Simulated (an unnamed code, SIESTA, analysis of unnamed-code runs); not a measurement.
# H_i (on a bond, by Br) in LiBr (Fm-3m): how far do the levels depend on the basis, the k-points and the program? (SIESTA and the unnamed code), part 2 of 4

Question: at which Fermi levels does H_i (on a bond, by Br) in LiBr (Fm-3m) change its charge, and how much of the answer depends on the basis, the k-points and the program? The model is a cell of 54 host atoms with 1 H put in.

SIESTA and the unnamed code ; SIESTA numerical-orbital DFT, PBEsol, DZP basis, PseudoDojo 0.4.1 potentials converted to PSML; charged supercells in a uniform background, point-charge correction with alignment at far sites.

So far. Step 2 (Band edges): The gap at this level is 5.54 eV.

## Step 3: Relaxing each charge state

Level of this step: SIESTA numerical-orbital DFT, PBEsol, DZP basis, PseudoDojo 0.4.1 potentials converted to PSML; relaxation of all atoms of a defect supercell (SIESTA).

Each state starts from the atoms near the defect displaced at random, so that no symmetry of the ideal site is imposed. An odd electron count needs spin polarisation, and the total moment is held fixed to keep the state apart from its neighbours in spin. Charge 0 is shown in full.

defect.fdf reads:

```
SystemName                      Li27HBr27
SystemLabel                     defect
NumberOfSpecies                 3
NumberOfAtoms                   55
%block ChemicalSpeciesLabel
  1    3 Li
  2   35 Br
  3    1 H
%endblock ChemicalSpeciesLabel
LatticeConstant                 1.0 Ang
%block LatticeVectors
     0.001944000     8.040639000     8.040639000
     8.040639000     0.001944000     8.040639000
     8.040639000     8.040639000     0.001944000
%endblock LatticeVectors
AtomicCoordinatesFormat         Fractional
%block AtomicCoordinatesAndAtomicSpecies
     0.000000000     0.000000000     0.000000000  1
     0.166666667     0.166666667     0.166666667  2
     0.000000000     0.000000000     0.333333333  1
     0.166666667     0.166666667     0.500000000  2
     0.000000000     0.000000000     0.666666667  1
     0.166666667     0.166666667     0.833333333  2
     0.000000000     0.333333333     0.000000000  1
     0.166666667     0.500000000     0.166666667  2
    -0.004125038     0.332258978     0.334064740  1
     0.171799922     0.499129271     0.498983210  2
     0.000000000     0.333333333     0.666666667  1
     0.166666667     0.500000000     0.833333333  2
     0.000000000     0.666666667     0.000000000  1
     0.166666667     0.833333333     0.166666667  2
     0.000000000     0.666666667     0.333333333  1
     0.166666667     0.833333333     0.500000000  2
     0.000000000     0.666666667     0.666666667  1
     0.166666667     0.833333333     0.833333333  2
     0.333333333     0.000000000     0.000000000  1
     0.500000000     0.166666667     0.166666667  2
     0.333333333     0.000000000     0.333333333  1
     0.497534598     0.163782531     0.500443308  2
     0.333333333     0.000000000     0.666666667  1
     0.498563165     0.162532762     0.834704481  2
     0.333333333     0.333333333     0.000000000  1
     0.502043177     0.499916218     0.169721930  2
     0.337566222     0.330385651     0.335062069  1
     0.497025325     0.497894487     0.505040225  2
     0.337949958     0.331212509     0.663209601  1
     0.500000000     0.500000000     0.833333333  2
     0.333333333     0.666666667     0.000000000  1
     0.498991772     0.835115505     0.162145592  2
     0.331709781     0.664906617     0.331337231  1
     0.500000000     0.833333333     0.500000000  2
     0.330001795     0.665922088     0.665646841  1
     0.500000000     0.833333333     0.833333333  2
     0.666666667     0.000000000     0.000000000  1
     0.833980873     0.166322690     0.170878594  2
     0.666666667     0.000000000     0.333333333  1
     0.837234562     0.162351896     0.501750027  2
     0.668665504     0.003620942     0.662155508  1
     0.833333333     0.166666667     0.833333333  2
     0.666666667     0.333333333     0.000000000  1
     0.835491354     0.495850045     0.170384892  2
     0.666291757     0.334130730     0.328774381  1
     0.829752338     0.504745197     0.498262710  2
     0.662887778     0.336113802     0.664322717  1
     0.833333333     0.500000000     0.833333333  2
     0.664793618     0.666271829     0.005161559  1
     0.833333333     0.833333333     0.166666667  2
     0.664100479     0.664369858     0.333028367  1
     0.833333333     0.833333333     0.500000000  2
     0.666666667     0.666666667     0.666666667  1
     0.833333333     0.833333333     0.833333333  2
     0.600097860     0.399623300     0.398451865  3
%endblock AtomicCoordinatesAndAtomicSpecies
%block kgrid.MonkhorstPack
    1   0   0  0.25
    0   1   0  0.25
    0   0   1  0.25
%endblock kgrid.MonkhorstPack
XC.Functional                   GGA
XC.Authors                      PBEsol
PAO.BasisSize                   DZP
PAO.EnergyShift                 0.02 Ry
Mesh.Cutoff                     300 Ry
%block PAO.PolarizationScheme
  Li non-perturbative
%endblock PAO.PolarizationScheme
Spin                            polarized
%block DM.InitSpin
    28   0.200
    40   0.200
    44   0.200
    45   0.200
    55   0.200
%endblock DM.InitSpin
Spin.Fix                        true
Spin.Total                      1.0
OccupationFunction              FD
ElectronicTemperature           0.01 eV
MaxSCFIterations                150
SCF.MustConverge                true
SCF.Mixer.Method                Pulay
SCF.Mixer.Weight                0.1
SCF.Mixer.History               10
SCF.DM.Tolerance                3.0e-4
SCF.H.Tolerance                 3.0e-3 eV
WriteForces                     true
Charge.Mulliken                 end
SaveRho                         true
SaveElectrostaticPotential      true
Charge.Hirshfeld                end
Charge.Voronoi                  end
MD.TypeOfRun                    Broyden
MD.Steps                        90
MD.MaxForceTol                  0.04 eV/Ang
MD.MaxDispl                     0.15 Ang
WriteCoorStep                   true
AtomCoorFormatOut               Fractional
```

On the command line:

```
$ OMP_NUM_THREADS=1 siesta defect.fdf > defect.out
```

Output:

```text
Version         : 5.4.2

                           ***********************
                           *  WELCOME TO SIESTA  *
                           ***********************

[...]
reinit: Reading from file defect.fdf

reinit: -----------------------------------------------------------------------
reinit: System Name: Li27HBr27
reinit: -----------------------------------------------------------------------
reinit: System Label: defect
reinit: -----------------------------------------------------------------------

[...]
initatom: Reading input for the pseudopotentials and atomic orbitals ----------
Species number:   1 Atomic number:    3 Label: Li
Species number:   2 Atomic number:   35 Label: Br
Species number:   3 Atomic number:    1 Label: H

[... pseudopotential checks and orbital generation ...]

prinput: Basis input

PAO.BasisType split

%block ChemicalSpeciesLabel
    1    3 Li                      # Species index, atomic number, species label
    2   35 Br                      # Species index, atomic number, species label
    3    1 H                       # Species index, atomic number, species label
%endblock ChemicalSpeciesLabel

%block PAO.Basis                 # Define Basis set
# WARNING: This information might be incomplete!
Li                    3                    # Species label, number of l-shells
 n=1   0   1                         # n, l, Nzeta
   2.258
   1.000
 n=2   0   2                         # n, l, Nzeta
   8.082      6.285
   1.000      1.000
 n=2   1   1                         # n, l, Nzeta
   8.082
   1.000
Br                    2                    # Species label, number of l-shells
 n=4   0   2                         # n, l, Nzeta
   3.992      2.893
   1.000      1.000
 n=4   1   2 P   1                   # n, l, Nzeta, Polarization, NzetaPol
   4.937      3.619
   1.000      1.000
H                     1                    # Species label, number of l-shells
 n=1   0   2 P   1                   # n, l, Nzeta, Polarization, NzetaPol
   4.705      3.303
   1.000      1.000
%endblock PAO.Basis

prinput: ----------------------------------------------------------------------

coor:   Atomic-coordinates input format  =     Fractional

[...]
siesta: System type = bulk

initatomlists: Number of atoms, orbitals, and projectors:     55   518   707

[... echo of the settings ...]

siesta: k-grid: Number of k-points = 1
siesta: k-points from Monkhorst-Pack grid
siesta: k-cutoff (effective) =     5.684 Ang
siesta: k-point supercell and displacements
siesta: k-grid:     1     0     0      0.250
siesta: k-grid:     0     1     0      0.250
siesta: k-grid:     0     0     1      0.250

diag: Algorithm                                     = D&C
diag: Absolute tolerance                            =  0.100E-15
diag: Orthogonalization factor                      =  0.100E-05

superc: Internal auxiliary supercell:     3 x     3 x     3  =      27
superc: Number of atoms, orbitals, and projectors:   1485  13986  19089

                     ====================================
                        Begin Broyden opt. move =      0
                     ====================================

[...]
superc: Internal auxiliary supercell:     3 x     3 x     3  =      27
superc: Number of atoms, orbitals, and projectors:   1485  13986  19089

outcell: Unit cell vectors (Ang):
        0.001944    8.040639    8.040639
        8.040639    0.001944    8.040639
        8.040639    8.040639    0.001944

outcell: Cell vector modules (Ang)   :   11.371181   11.371181   11.371181
outcell: Cell angles (23,13,12) (deg):     59.9840     59.9840     59.9840
outcell: Cell volume (Ang**3)        :   1039.3077
[...]
Initializing Density Matrix...

[...]
DM filled with atomic data (user-defined):

InitMesh: MESH = 100 x 100 x 100 = 1000000
InitMesh: Mesh cutoff (required, used) =   300.000   320.536 Ry

[...]
iscf     Eharris(eV)        E_KS(eV)     FreeEng(eV)     dDmax     Ef_up Ef_dn(eV) dHmax(eV)
   scf:    1   -16899.729605   -16870.703224   -16870.703224  0.611603 -3.058684 -5.461444  5.267277
[...]
scf:    2   -16874.325454   -16872.565706   -16872.565706  0.019751 -3.466510 -5.856369  4.064039
[...]
scf:    3   -16878.002870   -16875.928059   -16875.928059  0.061900 -3.084738 -5.511381  0.989868
[...]
scf:    4   -16876.118035   -16876.047504   -16876.047504  0.012420 -3.128248 -5.553894  0.536917
[...]
scf:    5   -16876.049138   -16876.051580   -16876.051580  0.009079 -3.152790 -5.578942  0.459167
[...]
scf:    6   -16876.060993   -16876.056852   -16876.056852  0.004243 -3.207611 -5.617973  0.242914
[...]
scf:    7   -16876.059755   -16876.058409   -16876.058409  0.004268 -3.248447 -5.649426  0.072742
[...]
scf:    8   -16876.058573   -16876.058515   -16876.058515  0.001996 -3.272277 -5.656500  0.057244
[...]
scf:    9   -16876.058694   -16876.058614   -16876.058614  0.000973 -3.267805 -5.655989  0.017774
[...]
scf:   10   -16876.058647   -16876.058630   -16876.058630  0.001048 -3.263194 -5.653000  0.003426
[...]
spin moment: {S} , |S| = {        0.0        0.0    1.00000 }     1.00000

SCF Convergence by DM+H criterion
max |DM_out - DM_in|         :     0.0002390781
[...]
DM extrapolation coefficients:
1   1.00000
New DM after history re-use:

[...]
iscf     Eharris(eV)        E_KS(eV)     FreeEng(eV)     dDmax     Ef_up Ef_dn(eV) dHmax(eV)
   scf:    1   -16878.284626   -16878.298045   -16878.298045  0.018471 -3.741170 -6.138826  0.023269
[...]
scf:    2   -16878.297872   -16878.298020   -16878.298020  0.000443 -3.743014 -6.140710  0.027801
[...]
scf:    3   -16878.298116   -16878.298089   -16878.298089  0.000252 -3.741945 -6.139618  0.005183
[...]
scf:    4   -16878.298091   -16878.298090   -16878.298090  0.000035 -3.742099 -6.139775  0.001916
     spin moment: {S} , |S| = {        0.0        0.0    1.00000 }     1.00000

SCF Convergence by DM+H criterion
[...]
SCF cycle converged after 4 iterations

[...]
siesta: E_KS(eV) =           -16878.2981

siesta: Atomic forces (eV/Ang):
     1   -0.000810    0.005629   -0.000309
     2   -0.010384   -0.004099   -0.004074
     3   -0.019330   -0.010830   -0.002902
     4   -0.001221   -0.007179    0.008119
     5    0.002921   -0.030999   -0.000765
     6    0.000447    0.002244    0.012409
     7   -0.017312   -0.000311   -0.008506
     8   -0.001672    0.001486   -0.009225
     9   -0.007660   -0.007825   -0.002786
    10    0.004949    0.005202    0.009656
[...]
51    0.004259    0.005873   -0.021123
    52   -0.007087   -0.006730   -0.001721
    53    0.001021    0.002703    0.001570
    54    0.003282   -0.010238   -0.006816
    55   -0.000394    0.024217    0.014801
   Tot   -0.019034    0.002484    0.001524
   Max    0.034434
   Res    0.010187    sqrt( Sum f_i^2 / 3N )
   Max    0.034434    constrained

Stress tensor Voigt[x,y,z,yz,xz,xy] (kbar):      -15.86       -6.66       -6.64        3.38        3.51        3.51
[...]
outcoor: Relaxed atomic coordinates (fractional):
    0.00362800   -0.00403552   -0.00430159   1       1  Li
    0.16712417    0.16619916    0.16642462   2       2  Br
    0.00263198   -0.00265688    0.33484726   1       3  Li
    0.16637000    0.16697884    0.49999698   2       4  Br
   -0.00181965    0.00160709    0.66511829   1       5  Li
    0.16845498    0.16656601    0.83118801   2       6  Br
    0.00271352    0.33431591   -0.00249398   1       7  Li
    0.16662218    0.49942949    0.16751654   2       8  Br
   -0.00093691    0.33293566    0.33387675   1       9  Li
    0.16662784    0.49972327    0.50030504   2      10  Br
   -0.00032967    0.33355337    0.66627183   1      11  Li
    0.16347262    0.50024272    0.83679414   2      12  Br
   -0.00155346    0.66433684    0.00214283   1      13  Li
    0.16851673    0.83108328    0.16648922   2      14  Br
    0.00002513    0.66611738    0.33310858   1      15  Li
    0.16336681    0.83634062    0.50071146   2      16  Br
    0.00006359    0.66648468    0.66715274   1      17  Li
    0.16360295    0.83598517    0.83631201   2      18  Br
    0.33309533   -0.00031750   -0.00042857   1      19  Li
    0.50066944    0.16616820    0.16628582   2      20  Br
[...]
0.69571568    0.30363891    0.30120989   1      45  Li
    0.83179600    0.50001719    0.50030261   2      46  Br
    0.66522177    0.33415684    0.66640559   1      47  Li
    0.83335136    0.49966388    0.83348224   2      48  Br
    0.66710745    0.66602942    0.00057451   1      49  Li
    0.83308132    0.83101270    0.16668479   2      50  Br
    0.66480840    0.66609980    0.33432279   1      51  Li
    0.83371392    0.83262295    0.49984607   2      52  Br
    0.66581555    0.66691512    0.66706109   1      53  Li
    0.83315454    0.83308311    0.83361041   2      54  Br
    0.59769425    0.40421773    0.40693516   3      55  H

[...]
siesta: Final energy (eV):
siesta:  Band Struct. =   -5158.134867
siesta:       Kinetic =    7121.419754
siesta:       Hartree =    2278.009565
[...]
siesta:         Exch. =   -4618.351220
siesta:         Corr. =    -414.866202
[...]
siesta:   Exch.-corr. =   -5033.217422
siesta:  Ion-electron =  -12525.946480
siesta:       Ion-ion =   -8718.563507
[...]
siesta:         Total =  -16878.298090
siesta:      Fermi_up =      -3.742099
siesta:      Fermi_dn =      -6.139775

siesta: Stress tensor (static) (eV/Ang**3):
siesta:    -0.009899    0.002194    0.002188
siesta:     0.002194   -0.004158    0.002111
siesta:     0.002188    0.002111   -0.004143

siesta: Cell volume =       1039.307734 Ang**3

siesta: Pressure (static):
siesta:                Solid            Molecule  Units
siesta:           0.00006607          0.00006731  Ry/Bohr**3
siesta:           0.00606654          0.00618041  eV/Ang**3
siesta:           9.71967285          9.90210670  kBar

[...]
mulliken: Qtot =      136.000

[...]
mulliken: Qtot =      135.000

Mulliken Atomic Populations:
Atom #   charge [q] valence [e]      Sz [e]  Species
     1    -0.580563    3.580563    0.000305  Li
     2     0.538363    6.461637   -0.000074  Br
     3    -0.524750    3.524750    0.002981  Li
     4     0.537921    6.462079    0.000416  Br
     5    -0.537578    3.537578    0.008643  Li
     6     0.534227    6.465773    0.000128  Br
     7    -0.523512    3.523512    0.002884  Li
     8     0.537785    6.462215    0.000370  Br
     9    -0.533836    3.533836   -0.002692  Li
    10     0.532359    6.467641    0.000193  Br
    11    -0.536057    3.536057   -0.000129  Li
    12     0.535378    6.464622    0.001202  Br
    13    -0.538331    3.538331    0.008104  Li
    14     0.534206    6.465794    0.000129  Br
    15    -0.535769    3.535769   -0.000119  Li
    16     0.535453    6.464547    0.001254  Br
    17    -0.531737    3.531737   -0.001088  Li
    18     0.532353    6.467647    0.000489  Br
    19    -0.535396    3.535396   -0.000121  Li
    20     0.538818    6.461182   -0.000058  Br
[...]
45    -0.585419    3.585419    0.136773  Li
    46     0.532688    6.467312    0.000081  Br
    47    -0.516246    3.516246   -0.008791  Li
    48     0.538971    6.461029    0.000008  Br
    49    -0.535342    3.535342   -0.002185  Li
    50     0.534226    6.465774    0.000042  Br
    51    -0.516285    3.516285   -0.008793  Li
    52     0.538635    6.461365    0.000009  Br
    53    -0.530762    3.530762   -0.000654  Li
    54     0.538393    6.461607   -0.000084  Br
    55    -0.003004    1.003004    0.528163  H
 Total    -0.000000                1.000000

[...]
Job completed
```

The steps and moves of this run count from the displaced start.

Relaxation path:

```
step  energy less that of the first step (eV)  largest force (eV/Å)
   0                                   0.0000                8.9207
   1                                  -1.3708                3.1742
   2                                  -1.6897                1.9593
   3                                  -2.0118                0.6770
   4                                  -1.8623                1.1400
   5                                  -2.1771                0.4876
   6                                  -2.1870                0.4643
   7                                  -2.2128                0.3823
   8                                  -2.2338                0.1177
   9                                  -2.2362                0.0587
  10                                  -2.2395                0.0357
```

The atoms that moved most (Å):

```csv
atom,dx,dy,dz,length
Li45,-0.467,0.015,-0.009,0.467
Br28,0.373,-0.025,0.030,0.375
Li35,0.229,0.029,0.025,0.232
Br38,-0.228,-0.038,-0.008,0.231
H55,0.105,0.049,0.018,0.117
Li1,-0.067,-0.006,-0.003,0.067
Br40,0.003,-0.055,0.000,0.056
Br32,0.021,0.048,-0.016,0.055
```

Neighbours of H55 at the end:

```
atom  distance (Å)
Li45         1.660
Br28         1.916
Br40         2.884
Br44         2.903
Br22         2.936
Br26         2.952
Li47         3.039
Li51         3.052
Li29         3.094
```

Energies on the run's own zero. States near gap, by row:

```csv
spin,k,band,energy (eV),filled by count
up,0,132,-6.971,1
up,0,133,-6.94,1
up,0,134,-6.865,1
up,0,135,-6.829,1
up,0,136,-4.826,1
up,0,137,-1,0
up,0,138,-0.9423,0
up,0,139,-0.5425,0
up,0,140,-0.5397,0
down,0,131,-6.967,1
down,0,132,-6.965,1
down,0,133,-6.931,1
down,0,134,-6.854,1
down,0,135,-6.819,1
down,0,136,-3.222,0
down,0,137,-0.994,0
down,0,138,-0.9248,0
down,0,139,-0.5311,0
```

The states that were run, at one point at (¼, ¼, ¼), on 1 MPI rank of Arm Neoverse V1, shared host:

| charge | moment (μB) | outcome | structures computed | largest displacement of a host atom from its site (Å) | lowest empty less highest filled level (eV) |
| --- | --- | --- | --- | --- | --- |
| 0 | 1 | converged | 11 | 0.49 | 1.60 |
| +1 | 0 | converged | 22 | 0.55 | 3.31 |
| −1 | 0 | converged | 48 | 0.91 | 2.95 |

Against the host's sites the lattice moves most at charge −1 (0.91 Å); the smallest move among the states is 0.49 Å.

(Continued in part 3 of 4.)

[Logs are printed without paths, hosts, clocks, repeated set-up lines and the standing remarks that a program may print on its own settings, such as how far it seeks lower states.]

[Hosts, paths, dates, database ids (printed as entryN), source tags and the programs' standing remarks are cut or masked in the printed files.]

[For some hosts the program warned that the k-mesh of the response run may be too coarse for force constants and the static dielectric constant; such warnings are not shown here.]

[Charge tables in the logs are Mulliken or Hirshfeld populations, whose sizes and signs can differ; where basis functions stand at a vacancy, SIESTA counts their charge against the missing atom's valence.]

[In relaxation paths of CP2K, step 0 can be the structure after the first move, since the trajectory file begins there, and the last row can be the final structure solved once more.]
